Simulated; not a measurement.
# Direct or indirect: Te2Mo sheet (P-6m2)

```
Te Mo
1.0
     3.55486    0.00000    0.00000
    -1.77743    3.07860    0.00000
     0.00000    0.00000   18.62000
Te Mo
2 1
Direct
  0.33333 0.66667 0.59710
  0.33333 0.66667 0.40290
  0.00000 0.00000 0.50000
```

Method: PBE, independent particles, without spin-orbit coupling, line width 0.2 eV (Gaussian). The band structure gives a fundamental gap of 1.08 eV. The spectrum of vertical transitions near the edge:

```tsv
E (eV)	absorbance (%), E ∥ xy
0.60	0.00
0.72	0.02
0.84	0.16
0.96	0.77
1.08	2.05
1.20	3.45
1.32	4.44
1.44	5.77
1.56	8.83
1.68	12.84
1.80	14.37
1.92	12.37
2.04	10.33
2.16	10.03
2.28	10.44
```

(1) Is the gap direct or indirect, and about where do vertical transitions set in?

Results:

(1) Direct: the band path has its least direct gap at the fundamental one, 1.08 eV, and the curves rise from there. Lines are broadened by 0.2 eV, which spreads the edge.

Cells made by substitution are models, which may or may not match a known phase.

What the underlying runs cost (PBE, Te2Mo, 3 atoms, k-mesh 7×7×1, cutoff 420 eV), all on 4 threads of Arm Neoverse V2, shared host:

| run | dense mesh | wall time |
| --- | --- | --- |
| cell relaxation | – | 8.2 s |
| SCF and bands | – | 4 s |
| SCF and optical response | 18×18×1 | 41 s |

[Logs are printed without paths, hosts, clocks, repeated set-up lines and the standing remarks that a program may print on its own settings, such as how far it seeks lower states.]
